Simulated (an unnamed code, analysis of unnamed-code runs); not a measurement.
# V_Cl in SrCl2 (Fm-3m), charge 0, part 2 of 2

How does the lattice of SrCl2 (Fm-3m) respond to V_Cl at charge 0, and which states lie at the filling edge? The model is a cell of 48 host atoms with 1 Cl taken out.

unnamed code; plane-wave PAW DFT, r2SCAN; relaxation and single points of a defect supercell.

So far: The structure; Geometry, r2SCAN.

## Step 3: Levels and charges at this geometry

Level of this step: plane-wave PAW DFT, r2SCAN; single point of a neutral defect supercell on the structure relaxed with r2SCAN (unnamed code).

This run also reports how far each state near the gap is spread, and the spin density at the nuclei.

The input, q0_M1.point/input.yaml:

```yaml
crystal:
  checkpoint: "../q0_M1.relax_smeared.run"
  host: checkpoint
basis:
  ecutwfc: 500
  xc_grid: 2
hamiltonian:
  xc: r2scan
kpoints:
  mp_grid: { grid: [1, 1, 1] }
magnetization:
  spin_polarized: true
  initial_magnetization: 1
  spin_locking: { lock_magnetization: hard }
scf:
  occupations: { method: fermi_dirac, width: 0.01 }
  max_iter: 60
output:
  forces: true
  eigenvalues: true
  charged_corrections:
    epsilon: 3.02
    static_epsilon: 7.8
    defect_position: [0.5, 0.5, 0.25]
  eigenstates: { localisation: true }
  populations: true
  efg: {}
  band_densities: [{ bands: [v1, v1] }, { bands: [c1, c1] }]
  write_density: true
  write_potential: true
  volumetric_format: npy
checkpoint:
  read: "../q0_M1.relax_smeared.run"
  write: "../q0_M1.point.run"
  compress: false
  write_wavefunctions: false
  write_every: 100000
```

The run is started by

```sh
dft run input.yaml --threads 4 --pin off --max-ram 7536MiB --backend cpu --events-out ev --progress --plain --runs-dir out
```

Numbers of over 12 decimals in the logs are rounded to 6 here.

The program printed:

```text
[...]
crystal.checkpoint: the structure is that of <dir>, a `relax` run, at its step 4: its result, under r2scan at a charge of 0 e; 47 atoms read, 0 with a starting moment; crystal.structure_sha256 for this input is
Sr: output.efg is read without spin–orbit coupling, which moves field gradients at and beside such atoms by some per cent and up to a factor of two; PAW files take it under magnetization.noncollinear and magnetization.spin_orbit
[...]
Crystal: 47 atoms, lattice volume = 1368.742 Å³
Basis set: ecut = 500 eV, 34881 PW (Γ), exchange–correlation on 180×180×180 points (8 copies of the dense FFT grid, shifted against one another)
Bands: 236, of which v1, the nominal top of the filled ones, is band 189 counted from 1 (188 counted from 0)
Symmetry: 1 space group operations
[...]
k-points: 1
[...]
Stability of the state it starts from, as read at its close in the collinear treatment: not read, because the mixer in use, unlike msr1, does not test its closes by its own steps (another_mixer); its run was given moments
Starting moments: Σ|m| = 1 μB on 47 of 47 sites; this step starts from the density that it was given
[...]
SCF iter   1: F=—  HF=-90602.991958 eV  |F-HF|=—  |Δ(HF+E_count)|=         —  Δρ=2.66e-7 (↑2.66e-7 ↓2.61e-7)  dr2=8.24e-9  dr2_τ=1.88e-11  dr2_m=2.86e-11  M=1.000 μB ∫|m|=1.038 μB  β_m=1.20  ethr=6.93e-12  ⟨swp⟩=4.0  Hψ=1193  notcnv=0
[...]
SCF iter   2: F=-90602.991958 eV  HF=-90602.991958 eV  |F-HF|=4.77e-9  |Δ(HF+E_count)|=   3.14e-9  Δρ=2.03e-7 (↑2.02e-7 ↓2.03e-7)  dr2=5.54e-9  dr2_τ=1.10e-11  dr2_m=2.82e-12  M=1.000 μB ∫|m|=1.038 μB  ethr=2.19e-12  ⟨swp⟩=8.0  Hψ=2342  notcnv=0
SCF 1 converged in 2 iterations: F = -90602.991958 eV  dr2 = 5.54e-9
[...]
this state was not tested for a lower state beside it, because the mixer in use, unlike msr1, does not test its closes by its own steps (another_mixer; see scf.mixing.algorithm and scf.lower_state_search)
SCF converged after 2 iterations
Magnetization: 1.0000 μB (189.0000 up, 188.0000 down)
Absolute magnetization: 1.0371 μB (∫|ρ↑−ρ↓|, with the PAW one-centre terms)
[...]
Per-site moments (μB) at R_I (Å): [(0.000852635, 1.245135), (0.000853642, 1.246631), (0.000859553, 1.245749), [... 44 left out ...]
Free energy (F): -90602.991958 eV
[...]
Internal energy: -90602.991958 eV  (E = F + TS)
E sigma→0 (E₀):  -90602.991958 eV
Fermi energy:    7.365486 (↑ 7.665995, ↓ 5.187240) eV
[...]
--- Forces (eV/Å), atoms counted from 1 ---
  atom   1  Sr    -0.00227622    -0.00154153    -0.00550778
  atom   2  Sr    -0.00293974    -0.00278947    -0.00287410
  [... 4 atoms left out ...]
  atom   7  Sr     0.00401710     0.00166181     0.00020808
  [... 2 atoms left out ...]
  atom  10  Sr     0.00063992    -0.00318277     0.00217226
  atom  11  Sr    -0.00023234     0.00390112    -0.00224506
  [... 4 atoms left out ...]
  atom  16  Sr    -0.00131887    -0.00145211     0.00061472
  [... 20 atoms left out ...]
  atom  37  Cl    -0.00272155    -0.00276323     0.00267415
  atom  38  Cl    -0.00084836     0.00085597    -0.00482891
  [... 2 atoms left out ...]
  atom  41  Cl     0.00140267     0.00009313    -0.00251393
  [... 1 atom left out ...]
  atom  43  Cl    -0.00560934    -0.00177443    -0.00050229
  [... 2 atoms left out ...]
  atom  46  Cl     0.00099024     0.00369409     0.00000076
  atom  47  Cl     0.00305498     0.00152924     0.00281668
  max |Σ_I F_I| component: 2.83e-4 eV/Å
--- PAW observables at the nuclei: V_zz in 10²¹ V/m², potentials from the cell's mean, atoms counted from 1 ---
  [... 12 lines on atoms farther from the defect left out ...]
  atom   7  Sr V_zz =    +2.155076   η = 0.0101   by run symmetry: allowed
            electrostatic potential = -5504.616547 V   contact ρ = 400755.572826 e/Å³   contact ρ_s (e/Å³): all electrons +1.224851, valence +1.181957
  [... 4 lines on atoms farther from the defect left out ...]
  atom  10  Sr V_zz =    +2.137239   η = 0.0222   by run symmetry: allowed
[...]
atom  11  Sr V_zz =    +2.122459   η = 0.0042   by run symmetry: allowed
[...]
atom  16  Sr V_zz =    +2.146594   η = 0.0092   by run symmetry: allowed
[...]
atom  37  Cl V_zz =    +1.153303   η = 0.0414   by run symmetry: allowed
[...]
atom  38  Cl V_zz =    +1.148069   η = 0.0355   by run symmetry: allowed
[...]
atom  41  Cl V_zz =    +1.134520   η = 0.0297   by run symmetry: allowed
[...]
atom  43  Cl V_zz =    +1.149683   η = 0.0467   by run symmetry: allowed
[...]
atom  46  Cl V_zz =    +1.146026   η = 0.0258   by run symmetry: allowed
[...]
atom  47  Cl V_zz =    +1.152036   η = 0.0224   by run symmetry: allowed
[...]
--- Band table (eV) ---
[...]
--- Löwdin populations: 47 sites ---
  site symbol       q [e]    m [muB]
     0     Sr      8.3400     0.0015
     1     Sr      8.3400     0.0014
  [... 4 atoms left out ...]
     6     Sr      8.4313     0.1195
  [... 2 atoms left out ...]
     9     Sr      8.4292     0.1169
    10     Sr      8.4287     0.1163
  [... 4 atoms left out ...]
    15     Sr      8.4295     0.1173
  [... 20 atoms left out ...]
    36     Cl      7.7443     0.0088
    37     Cl      7.7443     0.0088
  [... 2 atoms left out ...]
    40     Cl      7.7444     0.0087
  [... 1 atom left out ...]
    42     Cl      7.7442     0.0088
  [... 2 atoms left out ...]
    45     Cl      7.7443     0.0088
    46     Cl      7.7443     0.0087
  spilling = 0.008223 (of n_electrons = 377.000000)
--- Band densities, each state counted as filled ---
  window                                       electrons  max residual (eV)  cut levels
  bands: [v1, v1]                    1.000000 + 1.000000             2.4e-4           0
  bands: [c1, c1]                    1.000000 + 1.000000             3.8e-4           2
```

Wall time 11 s (4 threads of AMD EPYC 9R45, shared host); peak memory 2.9 GiB; 40 s of CPU time.

States next to the filling edge at the first k-point, on the run's own zero (eigenstates.tsv). The participation number counts the atoms that a state is spread over, of 47; bands count from 0.

| spin | band | energy (eV) | occupation | participation | largest share on | share |
| --- | --- | --- | --- | --- | --- | --- |
| down | 182 | 2.250 | 1.00 | 20.8 | Cl23 | 0.07 |
| down | 183 | 2.251 | 1.00 | 21.3 | Cl41 | 0.07 |
| down | 184 | 2.253 | 1.00 | 13.4 | Cl40 | 0.12 |
| down | 185 | 2.481 | 1.00 | 29.9 | Cl35 | 0.04 |
| down | 186 | 2.481 | 1.00 | 30.8 | Cl36 | 0.04 |
| down | 187 | 2.481 | 1.00 | 30.7 | Cl25 | 0.04 |
| down | 188 | 7.883 | 0.00 | 16.7 | Sr7 | 0.10 |
| down | 189 | 8.517 | 0.00 | 42.8 | Sr7 | 0.04 |
| down | 190 | 8.517 | 0.00 | 43.0 | Sr15 | 0.04 |
| down | 191 | 8.518 | 0.00 | 42.5 | Sr9 | 0.03 |
| down | 192 | 8.802 | 0.00 | 39.4 | Sr7 | 0.05 |
| up | 183 | 2.247 | 1.00 | 19.3 | Cl30 | 0.09 |
| up | 184 | 2.251 | 1.00 | 13.3 | Cl34 | 0.12 |
| up | 185 | 2.478 | 1.00 | 29.8 | Cl35 | 0.04 |
| up | 186 | 2.478 | 1.00 | 30.8 | Cl36 | 0.04 |
| up | 187 | 2.478 | 1.00 | 30.6 | Cl25 | 0.04 |
| up | 188 | 6.848 | 1.00 | 9.8 | Sr7 | 0.15 |
| up | 189 | 8.494 | 0.00 | 42.2 | Sr7 | 0.04 |
| up | 190 | 8.494 | 0.00 | 42.3 | Sr7 | 0.04 |
| up | 191 | 8.496 | 0.00 | 41.9 | Sr11 | 0.04 |
| up | 192 | 8.651 | 0.00 | 45.8 | Cl35 | 0.03 |
| up | 193 | 9.100 | 0.00 | 26.4 | Sr7 | 0.07 |

Under r2SCAN at the zone centre alone, the highest filled state is spin up, spread over 10 of 47 atoms, and the lowest empty one, 1.03 eV above it, is spin down, spread over 17 of 47 atoms.

Valence electrons by atom (Löwdin), nearest atoms first, with the excess over far atoms of the same element, which can also hold differences between inequivalent host sites (the log counts sites from 0):

| atom | distance from the centre (Å) | electrons | excess |
| --- | --- | --- | --- |
| Sr7 | 3.02 | 8.431 | 0.091 |
| Sr16 | 3.02 | 8.429 | 0.089 |
| Sr11 | 3.03 | 8.429 | 0.089 |
| Sr10 | 3.03 | 8.429 | 0.089 |
| Cl47 | 3.44 | 7.744 | 0.000 |
| Cl46 | 3.44 | 7.744 | 0.000 |
| Cl41 | 3.44 | 7.744 | 0.000 |
| Cl38 | 3.44 | 7.744 | 0.000 |

The atoms' spheres hold 0.19 of the 1 μB, none over 0.03 μB.

Contact couplings A = (2/3) μ0 ge μB gN μN ρs / (2S h), for each element's most abundant magnetic isotope:

| atom | isotope | distance from the centre (Å) | contact spin density (e/Å³) | A (MHz) |
| --- | --- | --- | --- | --- |
| Sr7 | 87Sr | 3.02 | 1.22 | -35.3 |
| Sr16 | 87Sr | 3.02 | 1.19 | -34.2 |
| Sr10 | 87Sr | 3.03 | 1.18 | -34.0 |
| Sr11 | 87Sr | 3.03 | 1.17 | -33.6 |
| Cl37 | 35Cl | 3.45 | 0.469 | 30.5 |
| Cl38 | 35Cl | 3.44 | 0.468 | 30.4 |
| Cl43 | 35Cl | 3.45 | 0.468 | 30.4 |
| Cl47 | 35Cl | 3.44 | 0.467 | 30.3 |
| Cl46 | 35Cl | 3.44 | 0.467 | 30.3 |
| Cl41 | 35Cl | 3.44 | 0.465 | 30.2 |

Spin density in the ac plane at fractional y = 0.500, through the centre, with atoms of Sr and Cl within 0.45 Å of it.

Ten even steps from '0' (-0.07 × 1e-2 e/Å³) to '9' (3.89 × 1e-2 e/Å³), each cell a mean:
```
0000000100100000011000000000000000
0000001100000000231000000000000000
0000000000000000110000000000000000
0000000000000000000000000000000000
0000000000000000000000000000000000
0000000000000000000000000000000000
0000000000000000000000000000000000
0000000000000000000000000000000000
0000000000000000000000000000000000
0000000000000000000000000000000000
0000000000000000000000000001100000
0000000000000000000000001000000000
0000000000000000000000012100000000
0000000000000001111110001100000000
0000000000000012334331000000000000
0000000000001234566653210000000000
0000001001002467888864210000000000
0000013201025689999864210000000000
0000012011035789998753210000000000
0000000010124578887532100000000000
0000000000012356765321000000000000
0000000000000134442100000000000000
0000000012100011100000000000000000
0000000001210001111000000000000000
```
Columns run along a (12.1 Å), rows up along c (12.1 Å). Atoms in or near the plane, at fractional coordinates: Sr at (0.00, 0.50), Sr at (0.25, 0.25), Sr at (0.50, 0.00), Sr at (0.75, 0.75), Cl at (0.00, 0.75), Cl at (0.25, 0.50), Cl at (0.75, 0.00), Cl at (0.00, 0.25), Cl at (0.25, 0.00), Cl at (0.50, 0.75), Cl at (0.75, 0.50).

Electrostatic potential energy in the ac plane at fractional y = 0.500, through the centre, with atoms of Sr and Cl within 0.45 Å of it. With pseudopotentials it is smooth inside the atoms' cores, unlike the true potential.

Values in eV, 13 rows by 16 columns, each cell a mean:
```
  9   9   6 -19 -18   5  -3 -47 -39   0   5 -24 -19   6   9   9
  8   9   9   8   9   8   5   2   4   8   8   5   3   4   7   9
-26   1   9   9   9   9   8  -9 -25   0   4 -25 -50 -10   5  -9
-31   4   9   9   9   9   5 -31 -31   3  -3 -59 -55  -5   4 -31
  4   6   8   9   9   9   8   5   7   8   3  -4   1   7   8   3
-32  -6   6   0 -13   4   9   9   9   9   8   0 -11   4   6 -11
-68  -9   3 -33 -39   2   9   9   9   9   5 -35 -38   1  -2 -61
 -7   6   7  -3   1   7   8   9  10   9   7  -5   2   7   1 -16
 -3   6   7  -1 -15  -2   7   9  10  10   9   9   9   9   7   4
-42  -1   0 -52 -73 -12   7  10  10  10  10   9   9   9   6 -29
 -6   7  -1 -31 -22   4   9   9   9   9   9   9   9   9   6 -12
  9   8   6   4   2   7   8   4  -2   2   7   8   6   8   9   9
  9   9   8 -18 -39  -4   2 -40 -65 -13   5 -19 -36  -1   9   9
```
Columns run along a (12.1 Å; values clipped at the 3rd and 97th percentile), rows up along c (12.1 Å). Atoms in or near the plane, at fractional coordinates: Sr at (0.00, 0.50), Sr at (0.25, 0.25), Sr at (0.50, 0.00), Sr at (0.75, 0.75), Cl at (0.00, 0.75), Cl at (0.25, 0.50), Cl at (0.75, 0.00), Cl at (0.00, 0.25), Cl at (0.25, 0.00), Cl at (0.50, 0.75), Cl at (0.75, 0.50).

Valence density in the ac plane at fractional y = 0.500, through the centre, with atoms of Sr and Cl within 0.45 Å of it. It is the smooth field of the valence electrons, not physical close to the nuclei.

Ten even steps from '0' (0.0 e/Å³) to '9' (2.5 e/Å³), each cell a mean:
```
0000013655410038997200146454100000
0000002332100014541000124421000000
0000000000000000000000000000000000
1110000000000000011100000111000000
5531000000000001455310003676200024
2541000000000015526410039898300255
5520000000000026545200159995100255
3100000000000013431000024421000134
0000000000000000000000000000000000
1110000011100000000000000111000000
7741001355420000000000013554200015
7951013634620000000000136345200269
9720014645410000000000146454100389
3100012342100000000000124421000135
0000000000000000000000001000000000
1110000011100000000000000000000001
5531001368620000000000000000000024
2641004888830000000000000000000155
5520015999510000000000000000000255
3100002443100000000000000000000134
0000000000000000000000000000000000
0000000011110000011100000111000000
0000001355521002577410013554200000
0000003533631016979510136346200000
```
Columns run along a (12.1 Å), rows up along c (12.1 Å). Atoms in or near the plane, at fractional coordinates: Sr at (0.00, 0.50), Sr at (0.25, 0.25), Sr at (0.50, 0.00), Sr at (0.75, 0.75), Cl at (0.00, 0.75), Cl at (0.25, 0.50), Cl at (0.75, 0.00), Cl at (0.00, 0.25), Cl at (0.25, 0.00), Cl at (0.50, 0.75), Cl at (0.75, 0.50).

From the caveats of place-levels on the r2SCAN run of this state at the zone centre alone, each cut to its opening words:

- charge 0 (1 μB): its only k-point is the zone centre, where a defect's energies can be off by tenths of an eV or more
- charge 0 (1 μB): flagged: stability check not made

## Step 4: What came out

* charge: 0
* total moment: 1.00 μB, locked in the input
* energy gained in the first finished relaxation of this state as set up: 0.22 eV, from the randomly displaced start
* largest displacement from the ideal sites: 0.06 Å
* atoms nearest to the centre: Sr 3.02, Sr 3.02, Sr 3.03, Sr 3.03, Cl 3.44, Cl 3.44, Cl 3.44, Cl 3.44, Cl 3.45, Cl 3.45 Å
* highest filled state at the first k-point: spin up, spread over 10 of 47 atoms
* lowest empty state at the first k-point: 1.03 eV above it, spin down, spread over 17 of 47 atoms
* largest contact hyperfine coupling: -35 MHz (87Sr, Sr7)

**Reading.** At charge 0 the cell relaxes by 0.22 eV from its start (a figure that depends in part on that start) in its first finished relaxation; after the last one (r2SCAN) atoms stand up to 0.06 Å from the ideal sites; at the first k-point the highest filled state is spread over 10 of 47 atoms and the lowest empty one lies 1.03 eV above it. place-levels (r2SCAN) holds charge 0 at 1 μB, and puts (+1/0) at 4.81 eV above the valence top, with a gap of 5.94 eV. The energy fell by 0.216 eV from the randomly displaced start; against the sites as typed, Cl47 ends farthest off, by 0.06 Å, once the mean shift is taken out. Limits: sampling at the zone centre alone can move energies of charged and open-shell states by tenths of an eV or more in cells of this size; r2SCAN makes the gap too small and tends to spread out bound carriers.

[Logs are printed without paths, hosts, clocks, repeated set-up lines and the standing remarks that a program may print on its own settings, such as how far it seeks lower states.]

[Hosts, paths, dates, database ids (printed as entryN), source tags and the programs' standing remarks are cut or masked in the printed files.]

[A defect's name tells the site on which it was built; relaxed atoms can leave that site.]

[For some hosts the program warned that the k-mesh of the response run may be too coarse for force constants and the static dielectric constant; such warnings are not shown here.]
